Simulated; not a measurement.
**CrTe: parallel and opposed starts**

Wanted: the moments of CrTe and the energy of each order that was tried.

Method: PBE with U = 3.5 eV on Cr d; plane-wave spin-polarised DFT, collinear, PAW, self-consistent single point; PAW set soft_1.

Experimental background.

For CrTe, NiAs-type hexagonal (bulk CrTe grown from CrCl3 and Te, 2 K), “Strong intrinsic room-temperature ferromagnetism in freestanding non-van der Waals ultrathin 2D crystals” (2021, pmc:8478980) gives, by vibrating sample magnetometry: moment (saturation moment per Cr, bulk) about 2.3 μB [saturation magnetization of bulk powder-grown sample converted to moment per Cr].

## Step 1: Set-up

The structure is hexagonal, space group P6_3/mmc (No. 194). Conventional cell: a = 3.981 Å, b = 3.981 Å, c = 6.211 Å, α = 90.00°, β = 90.00°, γ = 120.00°. Nearest to Cr lie 6 Te at 2.77 Å and 2 Cr at 3.11 Å. Nearest to Te lie 6 Cr at 2.77 Å. Farther neighbours and most contacts between anions are not listed.

Coordinates:

```cif
data_structure
_symmetry_space_group_name_H-M 'P 1'
_symmetry_Int_Tables_number 1
_cell_length_a 3.9810
_cell_length_b 3.9810
_cell_length_c 6.2110
_cell_angle_alpha 90.000
_cell_angle_beta 90.000
_cell_angle_gamma 120.000
_cell_volume 85.25
loop_
_atom_site_label
_atom_site_type_symbol
_atom_site_fract_x
_atom_site_fract_y
_atom_site_fract_z
_atom_site_occupancy
Cr1 Cr 0.00000 0.00000 0.00000 1
Cr2 Cr 0.00000 0.00000 0.50000 1
Te3 Te 0.33333 0.66667 0.25000 1
Te4 Te 0.66667 0.33333 0.75000 1
```

## Step 2: Start 1: ferro ++

The first start has every moment pointing the same way.

Input file input.yaml:

```yaml
crystal:
  lattice:
    - [3.981, 0.0, 0.0]
    - [-1.9905, 3.4476471325, 0.0]
    - [0.0, 0.0, 6.211]
  atoms:
    - { symbol: Cr, position: [0.0, 0.0, 0.0], spin: 3.0 }
    - { symbol: Cr, position: [0.0, 0.0, 0.5], spin: 3.0 }
    - { symbol: Te, position: [0.3333333333, 0.6666666667, 0.25] }
    - { symbol: Te, position: [0.6666666667, 0.3333333333, 0.75] }
magnetization:
  spin_polarized: true
kpoints:
  mp_grid: { grid: [8, 8, 4] }
hamiltonian:
  xc: pbe
  hubbard:
    sites: [{ species: Cr, l: d, u_eff: 3.5 }]
    projectors: ortho-atomic
  pseudopotentials: { kind: paw, paw: { folder: soft_1 } }
scf:
  occupations: { method: fermi_dirac, width: 0.05 }
checkpoint:
  write: ground.run
  compress: false
  write_wavefunctions: false
  write_every: 100000
```

Command:

```sh
$ dft run input.yaml --threads 4 --pin off --max-ram 8192MiB --backend cpu --events-out ev --progress --plain --runs-dir out
```

Numbers of over 12 decimals in the logs are rounded to 6 here.

Log:

```text
Engine: dft, aarch64-unknown-linux-gnu
Pseudopotentials: kind: paw
Pseudopotential: Cr, paw, valence charge 14, recommended cutoff 420 eV (normal), soft_1/Cr.paw
Pseudopotential: Te, paw, valence charge 16, recommended cutoff 420 eV (normal), soft_1/Te.paw
Functional definition: PBE
  parameter kappa = 0.804
  parameter beta = 0.066725
  exchange = pbe_x(kappa = kappa, mu = beta*pi^2/3)
  correlation = pbe_c(beta = beta)
Crystal: 4 atoms, lattice volume = 85.246 Å³
Basis set: ecut = 420 eV, 1701 PW (Γ)
Bands: 40, of which v1, the nominal top of the filled ones, is band 30 counted from 1 (29 counted from 0)
Symmetry: 24 space group operations
Space group: P63/mmc (ITA 194), of the structure as read, at distance tolerance 4.4e-5 Å
Magnetic group: BNS 194.263 (UNI 1493), of the structure as read, at distance tolerance 4.4e-5 Å
k-points: 30 of 256
Non-local potential: Cr, projectors of the file, l = 0: 3, l = 1: 2, l = 2: 3, l = 3: 1
Non-local potential: Te, projectors of the file, l = 0: 2, l = 1: 2, l = 2: 2, l = 3: 1
PAW form: soft (Blöchl's): semilocal exchange-correlation on the pseudo side does not see the compensation charge
PAW one-centre angular grid: Cr, 590 points (default); XC on 64 Gauss nodes
PAW one-centre angular grid: Te, 590 points (default); XC on 64 Gauss nodes
Initial density: superposition of atomic densities (chi_scale 0.1, normalization cell)
Starting moments: Σ|m| = 6 μB on 2 of 4 sites
Initial wavefunctions: pseudopotential atomic-orbital guess
Functional: x = pbe(κ = 0.804, μ = 0.219515), c = pbe(β = 0.066725)
SCF iter   1: F=—  HF=-20711.599869 eV  |F-HF|=—  |Δ(HF+E_count)|=         —  Δρ=4.72e-2 (↑2.93e-2 ↓4.72e-2)  dr2=3.84e0  dr2_m=4.86e-1  M=7.822 μB ∫|m|=8.062 μB  β_m=1.00  ethr=3.10e-3  ⟨swp⟩=7.7  Hψ=10339  notcnv=0
preconditioner: auto → Kerker (q_TF=auto, 2.573 Å⁻¹)  [metal: Δε(μ)=0.094 eV  Ē_g=8.280 eV  σ=0.050 eV  W_gap=0.40  n_scr=22 (ndim 8)  ℏωp=19.7 eV  f_vac=0.000  D(μ)=1.55/eV (n_scr^D=2)]
spin=Collinear: Kerker preconditioning applied to the charge; magnetization (m = ρ↑ − ρ↓) channel mixes plain (no charge-response kernel on spin).
SCF iter   2: F=—  HF=-20712.170414 eV  |F-HF|=—  |Δ(HF+E_count)|=   5.71e-1  Δρ=2.31e-2 (↑8.93e-3 ↓2.31e-2)  dr2=7.31e-1  dr2_m=1.15e-1  M=8.000 μB ∫|m|=8.657 μB  β_m=1.00  ethr=3.10e-3  ⟨swp⟩=2.2  Hψ=4321  notcnv=0  defer=101
SCF iter   3: F=—  HF=-20712.272650 eV  |F-HF|=—  |Δ(HF+E_count)|=   1.02e-1  Δρ=1.02e-2 (↑1.02e-2 ↓8.45e-3)  dr2=9.94e-2  dr2_m=3.45e-2  M=8.000 μB ∫|m|=8.897 μB  β_m=1.00  ethr=1.22e-3  ⟨swp⟩=2.0  Hψ=3168  notcnv=0  defer=103
SCF iter   4: F=—  HF=-20712.415782 eV  |F-HF|=—  |Δ(HF+E_count)|=   1.43e-1  Δρ=1.66e-3 (↑1.59e-3 ↓1.66e-3)  dr2=5.09e-3  dr2_m=7.61e-4  M=8.000 μB ∫|m|=8.973 μB  β_m=1.00  ethr=1.66e-4  ⟨swp⟩=2.4  Hψ=4716  notcnv=0  defer=104
SCF iter   5: F=—  HF=-20712.549203 eV  |F-HF|=—  |Δ(HF+E_count)|=   1.33e-1  Δρ=2.66e-3 (↑2.66e-3 ↓9.16e-4)  dr2=9.64e-3  dr2_m=1.60e-3  M=8.000 μB ∫|m|=9.024 μB  β_m=0.30  ethr=8.49e-6  ⟨swp⟩=2.0  Hψ=4529  notcnv=0  defer=104
Mixer restart at iter 5: flushing history
spin-set hold released at iteration 5 (site moments contracting): the magnetisation degrees of freedom join the quasi-Newton model from the next iteration; the mixer history was flushed
SCF iter   6: F=—  HF=-20712.620079 eV  |F-HF|=—  |Δ(HF+E_count)|=   7.09e-2  Δρ=2.74e-3 (↑2.74e-3 ↓7.87e-4)  dr2=9.40e-3  dr2_m=1.76e-3  M=8.000 μB ∫|m|=9.044 μB  β_m=0.65  ethr=8.49e-6  ⟨swp⟩=1.8  Hψ=2912  notcnv=0  defer=104
SCF iter   7: F=—  HF=-20712.689950 eV  |F-HF|=—  |Δ(HF+E_count)|=   6.99e-2  Δρ=1.35e-3 (↑1.35e-3 ↓5.97e-4)  dr2=1.83e-3  dr2_m=1.79e-4  M=8.000 μB ∫|m|=9.080 μB  β_m=0.57  ethr=8.49e-6  ⟨swp⟩=2.3  Hψ=4556  notcnv=0  defer=104
SCF iter   8: F=—  HF=-20712.689894 eV  |F-HF|=—  |Δ(HF+E_count)|=   5.64e-5  Δρ=3.30e-4 (↑2.76e-4 ↓3.30e-4)  dr2=3.88e-4  dr2_m=1.81e-5  M=8.000 μB ∫|m|=9.087 μB  β_m=0.78  ethr=3.05e-6  ⟨swp⟩=2.0  Hψ=4373  notcnv=0  defer=104
SCF iter   9: F=—  HF=-20712.690032 eV  |F-HF|=—  |Δ(HF+E_count)|=   1.38e-4  Δρ=1.62e-4 (↑1.62e-4 ↓1.21e-4)  dr2=8.43e-5  dr2_m=1.43e-6  M=8.000 μB ∫|m|=9.089 μB  β_m=0.89  ethr=6.47e-7  ⟨swp⟩=2.0  Hψ=2905  notcnv=0  defer=104
SCF iter  10: F=—  HF=-20712.690050 eV  |F-HF|=—  |Δ(HF+E_count)|=   1.85e-5  Δρ=4.65e-5 (↑4.65e-5 ↓3.55e-5)  dr2=8.18e-6  dr2_m=1.52e-7  M=8.000 μB ∫|m|=9.091 μB  β_m=0.95  ethr=1.40e-7  ⟨swp⟩=2.0  Hψ=3067  notcnv=0  defer=104
SCF iter  11: F=—  HF=-20712.690055 eV  |F-HF|=—  |Δ(HF+E_count)|=   4.18e-6  Δρ=2.28e-5 (↑2.28e-5 ↓1.71e-5)  dr2=1.91e-6  dr2_m=2.39e-8  M=8.000 μB ∫|m|=9.091 μB  β_m=0.97  ethr=1.36e-8  ⟨swp⟩=2.0  Hψ=2944  notcnv=0  defer=104
SCF iter  12: F=-20712.690055 eV  HF=-20712.690055 eV  |F-HF|=4.19e-8  |Δ(HF+E_count)|=   1.29e-7  Δρ=1.00e-5 (↑1.00e-5 ↓2.97e-6)  dr2=8.29e-8  dr2_m=2.03e-8  M=8.000 μB ∫|m|=9.090 μB  ethr=1.67e-10  ⟨swp⟩=1.8  Hψ=5754  notcnv=0
SCF 1 converged in 12 iterations: F = -20712.690055 eV  dr2 = 8.29e-8
  greatest PAW one-centre occupation: 1.000 electrons in one spin orbital (limit 2), on the Cr atom at site 1 (counted from 0), in its partial waves of l = 0
SCF converged after 12 iterations
Magnetization: 8.0000 μB (34.0000 up, 26.0000 down)
Absolute magnetization: 9.1000 μB (∫|ρ↑−ρ↓|, with the PAW one-centre terms)
Spin contamination: 0.4592 ħ² per cell (⟨S²⟩ above its minimum at these occupations)
Per-site moments (μB) at R_I (Å): [(3.874196, 1.144182), (3.874196, 1.144182), (-0.214363, 1.144182), (-0.214363, 1.144182)]
Free energy (F): -20712.690055 eV
Harris-Foulkes:  -20712.690055 eV  (|F-HF|=4.19e-8)
Internal energy: -20712.680322 eV  (E = F + TS)
E sigma→0 (E₀):  -20712.685189 eV
Entropy (-TS):   -0.009732 eV (-2.433 meV/atom)
Fermi energy:    13.154530 eV
--- Per-component energies (eV) ---
  E_band       = -856.248340
  E_kinetic    = 956.033316
  E_local      = -5867.811085  (includes V_loc(G=0)·N_el)
  E_nonlocal   = 238.652703
  E_hartree    = 2845.160322
  E_xc         = -474.814662
  E_vxc        = -496.378262  (∫ρ·V_xc dr)
  E_hubbard    = 2.331060  (on-site DFT+U / exact-exchange correction)
  E_vhub       = -12.873822  (the Hubbard potential's part of the band-sum identity)
  E_paw        = -11800.652245  (= ΣΔE_a)
  E_vpaw       = -1364.209074  (= ΣTr[D̂ρ^β])
  E_aug_tail   = 0.001952  (compensation charges beyond the density's cutoff)
  E_ewald      = -6611.581683
  E_smearing   = -0.009732  (= −TS)
  E_closure    = -0.000000  (closes the sum)
  Σ components = -20712.690055   (vs F -20712.690055, Δ=0.00e0)
Occupation matrices written to <dir>
```

Elapsed: 8.3 s, on 4 threads of Arm Neoverse N1, shared host; peak memory 0.59 GiB; 26 s of CPU time.

Site moment by atom:

| atom | site moment (μB) |
| --- | --- |
| Cr1 | 3.87 |
| Cr2 | 3.87 |
| Te3 | -0.21 |
| Te4 | -0.21 |

The run ends ferromagnetic, with moments up to 3.87 μB.

## Step 3: Run 2 (antiferro +−)

Now an order with opposed moments, at the same cutoff and smearing.

To compare like with like, the orbital state of the lowest run so far is carried over.

Input file input.yaml:

```yaml
crystal:
  lattice:
    - [3.981, 0.0, 0.0]
    - [-1.9905, 3.4476471325, 0.0]
    - [0.0, 0.0, 6.211]
  atoms:
    - { symbol: Cr, position: [0.0, 0.0, 0.0], spin: 3.0 }
    - { symbol: Cr, position: [0.0, 0.0, 0.5], spin: -3.0 }
    - { symbol: Te, position: [0.3333333333, 0.6666666667, 0.25] }
    - { symbol: Te, position: [0.6666666667, 0.3333333333, 0.75] }
magnetization:
  spin_polarized: true
kpoints:
  mp_grid: { grid: [8, 8, 4] }
hamiltonian:
  xc: pbe
  hubbard:
    occupation_matrices:
      a0_more:
        matrix:
          - [0.9771, 0.0, 0.0, 0.0, 0.0]
          - [0.0, 0.8889, 0.0, 0.0, -0.0666]
          - [0.0, 0.0, 0.8889, -0.0666, 0.0]
          - [0.0, 0.0, -0.0666, 0.9352, 0.0]
          - [0.0, -0.0666, 0.0, 0.0, 0.9352]
      a0_less:
        matrix:
          - [0.0431, 0.0, 0.0, 0.0, 0.0]
          - [0.0, 0.102, 0.0, 0.0, 0.0493]
          - [0.0, 0.0, 0.102, 0.0493, 0.0]
          - [0.0, 0.0, 0.0493, 0.0688, 0.0]
          - [0.0, 0.0493, 0.0, 0.0, 0.0688]
      a1_more:
        matrix:
          - [0.9771, 0.0, 0.0, 0.0, 0.0]
          - [0.0, 0.8889, 0.0, 0.0, 0.0666]
          - [0.0, 0.0, 0.8889, 0.0666, 0.0]
          - [0.0, 0.0, 0.0666, 0.9352, 0.0]
          - [0.0, 0.0666, 0.0, 0.0, 0.9352]
      a1_less:
        matrix:
          - [0.0431, 0.0, 0.0, 0.0, 0.0]
          - [0.0, 0.102, 0.0, 0.0, -0.0493]
          - [0.0, 0.0, 0.102, -0.0493, 0.0]
          - [0.0, 0.0, -0.0493, 0.0688, 0.0]
          - [0.0, -0.0493, 0.0, 0.0, 0.0688]
    sites:
      - { site: 0, l: d, u_eff: 3.5, starting_ns: [{ spin: up, occupation_matrix: a0_more }, { spin: down, occupation_matrix: a0_less }] }
      - { site: 1, l: d, u_eff: 3.5, starting_ns: [{ spin: up, occupation_matrix: a1_less }, { spin: down, occupation_matrix: a1_more }] }
    projectors: ortho-atomic
  pseudopotentials: { kind: paw, paw: { folder: soft_1 } }
scf:
  occupations: { method: fermi_dirac, width: 0.05 }
  lower_state_search: "off"
checkpoint:
  write: ground.run
  compress: false
  write_wavefunctions: false
  write_every: 100000
```

Log:

```text
[...]
Crystal: 4 atoms, lattice volume = 85.246 Å³
Basis set: ecut = 420 eV, 1701 PW (Γ)
Bands: 40, of which v1, the nominal top of the filled ones, is band 30 counted from 1 (29 counted from 0)
Symmetry: 12 space group operations
[...]
k-points: 35 of 256
[...]
Starting moments: Σ|m| = 6 μB on 2 of 4 sites
Starting magnetic order: altermagnet, g-wave, bulk spin-momentum locking; spin-degenerate planes through Γ normal to [0 0 1], [1 -1 0], [1 2 0], [2 1 0] of the run's lattice
[...]
SCF iter   1: F=—  HF=-20711.737388 eV  |F-HF|=—  |Δ(HF+E_count)|=         —  Δρ=3.98e-2 (↑3.98e-2 ↓3.98e-2)  dr2=4.15e0  dr2_m=4.59e-1  M=-0.000 μB ∫|m|=7.736 μB  β_m=1.00  ethr=3.10e-3  ⟨swp⟩=6.0  Hψ=11694  notcnv=0  defer=12
[...]
SCF iter  14: F=-20712.110662 eV  HF=-20712.110662 eV  |F-HF|=7.52e-9  |Δ(HF+E_count)|=   1.56e-8  Δρ=2.18e-6 (↑2.18e-6 ↓1.88e-6)  dr2=9.74e-9  dr2_m=1.34e-9  M=-0.000 μB ∫|m|=8.609 μB  ethr=1.67e-10  ⟨swp⟩=2.0  Hψ=5187  notcnv=0
SCF 1 converged in 14 iterations: F = -20712.110662 eV  dr2 = 9.74e-9
[...]
SCF converged after 14 iterations
Magnetization: -0.0001 μB (30.0000 up, 30.0000 down)
Absolute magnetization: 8.6146 μB (∫|ρ↑−ρ↓|, with the PAW one-centre terms)
[...]
Per-site moments (μB) at R_I (Å): [(3.818673, 1.144182), (-3.818719, 1.144182), (-2.6320595482179153e-6, 1.144182), (-2.6320595479565756e-6, 1.144182)]
Free energy (F): -20712.110662 eV
[...]
Internal energy: -20712.074784 eV  (E = F + TS)
E sigma→0 (E₀):  -20712.092723 eV
Entropy (-TS):   -0.035878 eV (-8.970 meV/atom)
Fermi energy:    12.990023 eV
[...]
--- Specified on-site occupations, and those of the state reported ---
  electrons in the specified blocks: 10.0200 specified, 10.0139 found
  site 0 (l=d) ↑: largest change of an orbital's occupation 0.0265; electrons 4.6253 specified, 4.5792 found; spectral distance 0.0377
  site 1 (l=d) ↓: largest change of an orbital's occupation 0.0264; electrons 4.6253 specified, 4.5793 found; spectral distance 0.0376
[...]
Occupation matrices written to <dir>
```

Run time: 8.6 s. Hardware: 4 threads; peak memory 0.62 GiB; 33 s of CPU time.

Site moment by atom:

| atom | site moment (μB) |
| --- | --- |
| Cr1 | 3.82 |
| Cr2 | -3.82 |
| Te3 | 0.00 |
| Te4 | 0.00 |

The run ends antiferromagnetic, with moments up to 3.82 μB, 145 meV an atom above the first run in free energy.

## Step 4: Order 3, typed as antiferro q=(0,0,1/2) +−+−

Wavevectors q are in fractions of the reciprocal vectors of the first cell as typed.

To compare like with like, the orbital state of the lowest run so far is carried over.

This order needs a doubled cell of 8 atoms.

input.yaml, as its differences from that of step 3:

```diff
@@ -4,3 +4,3 @@
     - [-1.9905, 3.4476471325, 0.0]
-    - [0.0, 0.0, 6.211]
+    - [0.0, 0.0, 12.422]
   atoms:
@@ -8,4 +8,8 @@
     - { symbol: Cr, position: [0.0, 0.0, 0.5], spin: -3.0 }
-    - { symbol: Te, position: [0.3333333333, 0.6666666667, 0.25] }
-    - { symbol: Te, position: [0.6666666667, 0.3333333333, 0.75] }
+    - { symbol: Cr, position: [0.0, 0.0, 0.25], spin: 3.0 }
+    - { symbol: Cr, position: [0.0, 0.0, 0.75], spin: -3.0 }
+    - { symbol: Te, position: [0.3333333333, 0.6666666667, 0.125] }
+    - { symbol: Te, position: [0.3333333333, 0.6666666667, 0.625] }
+    - { symbol: Te, position: [0.6666666667, 0.3333333333, 0.375] }
+    - { symbol: Te, position: [0.6666666667, 0.3333333333, 0.875] }
 magnetization:
@@ -13,3 +17,3 @@
 kpoints:
-  mp_grid: { grid: [8, 8, 4] }
+  mp_grid: { grid: [8, 8, 2] }
 hamiltonian:
@@ -48,3 +52,5 @@
       - { site: 0, l: d, u_eff: 3.5, starting_ns: [{ spin: up, occupation_matrix: a0_more }, { spin: down, occupation_matrix: a0_less }] }
-      - { site: 1, l: d, u_eff: 3.5, starting_ns: [{ spin: up, occupation_matrix: a1_less }, { spin: down, occupation_matrix: a1_more }] }
+      - { site: 1, l: d, u_eff: 3.5, starting_ns: [{ spin: up, occupation_matrix: a0_less }, { spin: down, occupation_matrix: a0_more }] }
+      - { site: 2, l: d, u_eff: 3.5, starting_ns: [{ spin: up, occupation_matrix: a1_more }, { spin: down, occupation_matrix: a1_less }] }
+      - { site: 3, l: d, u_eff: 3.5, starting_ns: [{ spin: up, occupation_matrix: a1_less }, { spin: down, occupation_matrix: a1_more }] }
     projectors: ortho-atomic
```

Log:

```text
[...]
Crystal: 8 atoms, lattice volume = 170.493 Å³
Basis set: ecut = 420 eV, 3365 PW (Γ)
Bands: 80, of which v1, the nominal top of the filled ones, is band 60 counted from 1 (59 counted from 0)
Symmetry: 12 space group operations
[...]
k-points: 20 of 128 (time reversal used)
[...]
Starting moments: Σ|m| = 12 μB on 4 of 8 sites
[...]
Free energy (F): -41424.836820 eV
[...]
Internal energy: -41424.812054 eV  (E = F + TS)
E sigma→0 (E₀):  -41424.824437 eV
Entropy (-TS):   -0.024767 eV (-3.096 meV/atom)
Fermi energy:    13.166857 eV
[...]
--- Specified on-site occupations, and those of the state reported ---
  electrons in the specified blocks: 20.0400 specified, 20.0407 found
[...]
Occupation matrices written to <dir>
[key lines of the parts left out:]
SCF converged after 13 iterations
Magnetization: 0.0000 μB (60.0000 up, 60.0000 down)
```

Run time: 16 s. Hardware: 4 threads; peak memory 0.86 GiB; 63 s of CPU time.

Site moment by atom:

| atom | site moment (μB) |
| --- | --- |
| Cr1 | 3.85 |
| Cr2 | -3.85 |
| Cr3 | 3.85 |
| Cr4 | -3.85 |
| Te5 | -0.21 |
| Te6 | 0.21 |
| Te7 | 0.00 |
| Te8 | 0.00 |

The run ends antiferromagnetic, with moments up to 3.85 μB, 67.9 meV an atom above the first run in free energy.

## Step 5: Run 4 (antiferro q=(0,1/2,0) +−−+)

The density is converged from the given moments; the state reached depends on that start.

The shells start from the occupation matrices of the lowest run so far, in the hope that the orders share one orbital state.

This order needs a doubled cell of 8 atoms.

This run holds the same structure in another cell (b 3.981 → 7.962 Å, c 12.422 → 6.211 Å).

input.yaml, as its differences from that of step 4:

```diff
@@ -3,13 +3,13 @@
     - [3.981, 0.0, 0.0]
-    - [-1.9905, 3.4476471325, 0.0]
-    - [0.0, 0.0, 12.422]
+    - [-3.981, 6.895294265, 0.0]
+    - [0.0, 0.0, 6.211]
   atoms:
     - { symbol: Cr, position: [0.0, 0.0, 0.0], spin: 3.0 }
+    - { symbol: Cr, position: [0.0, 0.5, 0.0], spin: -3.0 }
     - { symbol: Cr, position: [0.0, 0.0, 0.5], spin: -3.0 }
-    - { symbol: Cr, position: [0.0, 0.0, 0.25], spin: 3.0 }
-    - { symbol: Cr, position: [0.0, 0.0, 0.75], spin: -3.0 }
-    - { symbol: Te, position: [0.3333333333, 0.6666666667, 0.125] }
-    - { symbol: Te, position: [0.3333333333, 0.6666666667, 0.625] }
-    - { symbol: Te, position: [0.6666666667, 0.3333333333, 0.375] }
-    - { symbol: Te, position: [0.6666666667, 0.3333333333, 0.875] }
+    - { symbol: Cr, position: [0.0, 0.5, 0.5], spin: 3.0 }
+    - { symbol: Te, position: [0.3333333333, 0.3333333334, 0.25] }
+    - { symbol: Te, position: [0.3333333333, 0.8333333333, 0.25] }
+    - { symbol: Te, position: [0.6666666667, 0.1666666666, 0.75] }
+    - { symbol: Te, position: [0.6666666667, 0.6666666666, 0.75] }
 magnetization:
@@ -17,3 +17,3 @@
 kpoints:
-  mp_grid: { grid: [8, 8, 2] }
+  mp_grid: { grid: [8, 4, 4] }
 hamiltonian:
@@ -53,4 +53,4 @@
       - { site: 1, l: d, u_eff: 3.5, starting_ns: [{ spin: up, occupation_matrix: a0_less }, { spin: down, occupation_matrix: a0_more }] }
-      - { site: 2, l: d, u_eff: 3.5, starting_ns: [{ spin: up, occupation_matrix: a1_more }, { spin: down, occupation_matrix: a1_less }] }
-      - { site: 3, l: d, u_eff: 3.5, starting_ns: [{ spin: up, occupation_matrix: a1_less }, { spin: down, occupation_matrix: a1_more }] }
+      - { site: 2, l: d, u_eff: 3.5, starting_ns: [{ spin: up, occupation_matrix: a1_less }, { spin: down, occupation_matrix: a1_more }] }
+      - { site: 3, l: d, u_eff: 3.5, starting_ns: [{ spin: up, occupation_matrix: a1_more }, { spin: down, occupation_matrix: a1_less }] }
     projectors: ortho-atomic
```

Log:

```text
[...]
Crystal: 8 atoms, lattice volume = 170.493 Å³
Basis set: ecut = 420 eV, 3351 PW (Γ)
Bands: 80, of which v1, the nominal top of the filled ones, is band 60 counted from 1 (59 counted from 0)
Symmetry: 8 space group operations
[...]
k-points: 39 of 128
[...]
Starting moments: Σ|m| = 12 μB on 4 of 8 sites
[...]
Free energy (F): -41424.827730 eV
[...]
Internal energy: -41424.795026 eV  (E = F + TS)
E sigma→0 (E₀):  -41424.811378 eV
Entropy (-TS):   -0.032704 eV (-4.088 meV/atom)
Fermi energy:    13.054825 eV
[...]
--- Specified on-site occupations, and those of the state reported ---
  electrons in the specified blocks: 20.0400 specified, 20.0367 found
[...]
Occupation matrices written to <dir>
[key lines of the parts left out:]
SCF converged after 12 iterations
Magnetization: 0.0000 μB (60.0000 up, 60.0000 down)
```

It took 18 s on 4 threads; peak memory 1.3 GiB; 72 s of CPU time.

The run ends antiferromagnetic, with moments up to 3.82 μB, 69.0 meV an atom above the first run in free energy.

[end of part 1 of 2]

[Logs and program files are shortened in this print: banners, set-up blocks, solver, clock and traceback lines can be left out without a mark of their own.]

[Logs are printed without paths, hosts, clocks, repeated set-up lines and the standing remarks that a program may print on its own settings, such as how far it seeks lower states.]

[Hosts, paths, dates, database ids (printed as entryN), source tags and the programs' standing remarks are cut or masked in the printed files.]

[Where a cell is said to come from a database of computed structures, the database is the Materials Project.]
